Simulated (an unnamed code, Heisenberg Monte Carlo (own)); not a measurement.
## EuF2: the spin model worked by hand

Task: from a short table of exchange couplings for EuF2, derive the molecular field and what follows from it.

Main program and level: unnamed code; PBEsol with U = 6 eV on Eu f; plane-wave spin-polarised DFT, collinear, default PAW files, exchange couplings from one run's states.

The experiments to compare with:

For EuF2, cubic fluorite (earlier literature), “Antiferromagnetic Order in the Rare Earth Halide Perovskites CsEuBr3 and CsEuCl3” (2022, arxiv:2207.14330) quotes earlier work: ordering temperature (Neel temperature) 1 K [literature value quoted for comparison].

The database entry behind the starting cell differs from later determinations by our own check (about 0.8 % short), so it need not match the best structure at ambient conditions.

In doubt: couplings from runs with rigid moments are approximate, which bears on exchange couplings and what follows from them.

### Step 1. Set-up

The structure is cubic, space group Fm-3m (No. 225). Conventional cell: a = 5.796 Å, b = 5.796 Å, c = 5.796 Å, α = 90.00°, β = 90.00°, γ = 90.00°. Nearest to Eu lie 8 F at 2.51 Å. F has 4 Eu at 2.51 Å nearest. Farther neighbours and most contacts between anions are not listed.

### Step 2. Given

Contents of input.yaml:

```yaml
crystal:
  lattice:
    - [0.0, 2.898, 2.898]
    - [5.796, 0.0, 5.796]
    - [5.796, 2.898, 2.898]
  atoms:
    - { symbol: Eu, position: [0.0, 0.0, 0.0], spin: 6.8 }
    - { symbol: Eu, position: [0.0, 0.5, 0.0], spin: -6.8 }
    - { symbol: F, position: [0.25, 0.0, 0.25] }
    - { symbol: F, position: [0.25, 0.5, 0.25] }
    - { symbol: F, position: [0.75, 0.0, 0.75] }
    - { symbol: F, position: [0.75, 0.5, 0.75] }
magnetization:
  spin_polarized: true
kpoints:
  mp_grid: { grid: [8, 4, 8] }
  band_path:
    path:
      - [0.0, 0.0, 0.0]
      - [0.0, 0.5, 0.0]
      - [0.5, 1.0, 0.5]
      - [0.0, 0.0, 0.0]
      - [0.0, 0.5, 0.5]
      - [0.0, 1.0, 0.5]
      - [0.5, 1.5, 1.0]
    npoints: 11
hamiltonian:
  xc: pbesol
  hubbard: { sites: [{ species: Eu, l: f, u_eff: 6.0 }] }
scf:
  occupations: { method: fermi_dirac, width: 0.05 }
  lower_state_search: "off"
output:
  write_bands: true
  eigenstates:
    nscf_kmesh: { grid: [8, 4, 8] }
    top_band: c93
    exchange_couplings: { magnetic: [{ species: Eu }] }
checkpoint:
  read: ground.run
```

The run is started by

```sh
$ dft run input.yaml --threads 2 --pin off --max-ram 5120MiB --backend cpu --events-out ev --progress --plain --runs-dir out
```

Numbers of over 12 decimals in the logs are rounded to 6 here.

The program printed:

```text
[...]
k-point 1 ↑: bands = [... 27 lower, 8.7444, 8.7612, 8.7737, 8.8721, 11.8751, 12.7407, 14.4308, 14.6512, ... 11 higher]
  k-point 2 ↑: bands = [... 27 lower, 8.7031, 8.7303, 8.7794, 8.8695, 12.8434, 13.1368, 14.4022, 14.6852, ... 11 higher]
  k-point 38 ↓: bands = [... 27 lower, 8.7180, 8.7180, 8.7406, 8.9516, 12.7196, 13.3119, 14.8762, 15.0750, ... 11 higher]
Occupation matrices written to <dir>
[key lines of the parts left out:]
SCF converged after 2 iterations
Magnetization: 0.0000 μB (31.0000 up, 31.0000 down)
Free energy (F): -20541.807582 eV
Fermi energy:    10.323085 eV
```

It took 5.5 min on 2 threads of Arm Neoverse V2, shared host; peak memory 2.5 GiB; 11 min of CPU time.

This run about the antiferromagnetic state, at constrained moments, gave the couplings below. The convention is E = −Σ J_ij e_i·e_j over ordered pairs of unit vectors, so every pair counts twice and J > 0 favours parallel moments. The Eu atoms that carry the moments see the same couplings, so one of them stands for all; s is +1 for neighbours whose moment is parallel in this state and −1 for opposed ones.

| distance (Å) | neighbours z | s | J (meV) |
| --- | --- | --- | --- |
| 4.10 | 4 | +1 | 0.00623 |
| 4.10 | 8 | -1 | -0.0426 |
| 5.80 | 6 | +1 | -0.0041 |

Shells beyond 5.80 Å are left out: from this cut on the running sum stays, over the next shells, within 2.5 % of the sum out to 10.8 Å, so closeness to the program's value is partly built in; the exercise shows the formula.

### Step 3. Mean-field temperature

In mean field each spin sees h = 2 J₀ m along its own direction, with J₀ = Σ z s J (the 2 comes from counting each pair twice). For classical unit spins m = coth x − 1/x with x = h/k_BT, which is x/3 for small x, so order sets in at k_BT = 2 J₀/3.

| distance (Å) | z × s × J | term (meV) | running J₀ (meV) | 2 J₀/3k_B (K) |
| --- | --- | --- | --- | --- |
| 4.10 | 4 × (+1) × (0.00623) | 0.0249 | 0.0249 | 0.193 |
| 4.10 | 8 × (-1) × (-0.0426) | 0.341 | 0.366 | 2.83 |
| 5.80 | 6 × (+1) × (-0.0041) | -0.0246 | 0.341 | 2.64 |

With k_B = 0.08617 meV/K: T = 2 × 0.3411 / (3 × 0.08617) = 2.64 K. The program, summing all shells, gives 2.63 K.

### Step 4. Energies of other orders

The energy of a collinear order is −Σ z s J a spin, with the signs s of that order. Summed by program over every pair out to 10.8 Å, against the free energies of self-consistent runs at a smearing of 0.05 eV (meV a magnetic atom, above «antiferro q=(0,1/2,1/2) +−»; q in fractions of the reciprocal vectors of the smallest cell):

| typed order | from the couplings | self-consistent | largest moment (μB) |
| --- | --- | --- | --- |
| antiferro q=(0,0,1/2) +− | 0.313 | 0.0256 | 6.76 |
| ferro + | 0.670 | 0.430 | 6.76 |

### Step 5. What came out

```
J₀ from the table                     : 0.341 meV
mean-field temperature by hand        : 2.64 K
mean-field temperature of the program : 2.63 K
```

What this shows: The table gives J₀ = 0.341 meV and a mean-field temperature of 2.64 K, 0.47 % from the program's value. Summed by distance, the neighbours at 4.10 Å support the order most, with 0.366 meV. The negative terms, 1 of 3, work against the order and lower J₀ by 0.0246 meV together. The couplings miss the energies of the other orders by up to 1120 %; leaving out the last 1 Å of pairs moves the sums by under 0.01 meV. Fluctuations lower the estimate: 1.84 K by Tyablikov, 1.91 K by Monte Carlo (own code), smoothed heat-capacity peak and 2.09 K by its susceptibility peak, against 2.63 K in mean field. Possible causes of the miss against experiment: the U used is a customary value (see the range over U); the sums over empty bands are not converged.

**Limits.** The temperatures are classical; the common factor (S+1)/S = 1.3 would raise each of them and widen every miss. On simple test lattices, Monte Carlo cells of this size put the heat-capacity peak about 5 % under the transition. In sibling runs with other settings (the kind of rotation and the Hubbard U; 1 of 6 at rigid moments) the mean-field temperature, where this order stays the lowest by its couplings, runs from 2.31 to 2.70 K; it is not, or not firmly, in 2 (rigid moments and U = 0). This exercise is set only for crystals whose listed pairs give the program's mean-field value within 4 %, so that agreement is no test of the method. Temperatures are for classical spins of fixed length. Couplings of f moments are uncertain: rigid ones can be several times the constrained ones, and both can miss. Leaving out the upper third of the empty bands moves the rigid couplings of this run by 22 % of the largest, so the sums are far from converged. The cell is a database entry; whether it is the phase that this substance takes at low temperature was not checked, so the results belong to this structure alone. The program's own search for lower states was off in the run that this rests on. The 4f shell is half filled, so it carries no orbital moment to first order.

Comparison with the measured values:

| quantity | measured | mean field, by hand | Tyablikov | Monte Carlo (own code), smoothed heat-capacity peak | its susceptibility peak |
| --- | --- | --- | --- | --- | --- |
| ordering temperature (K) | 1 | 2.6 (+163.9 %) | 1.8 (+84.3 %) | 1.9 (+91.4 %) | 2.1 (+108.7 %) |

Measured values from arxiv:2207.14330 (2022).

How well it matches: For the ordering temperature, of the levels listed nearest comes Tyablikov (+84.3 %) and farthest mean field, by hand (+163.9 %). No cell relaxation is part of this session. Limits of convergence are named above.

[Logs and program files are shortened in this print: banners, set-up blocks, solver, clock and traceback lines can be left out without a mark of their own.]

[Logs are printed without paths, hosts, clocks, repeated set-up lines and the standing remarks that a program may print on its own settings, such as how far it seeks lower states.]

[Hosts, paths, dates, database ids (printed as entryN), source tags and the programs' standing remarks are cut or masked in the printed files.]

[Where a cell is said to come from a database of computed structures, the database is the Materials Project.]
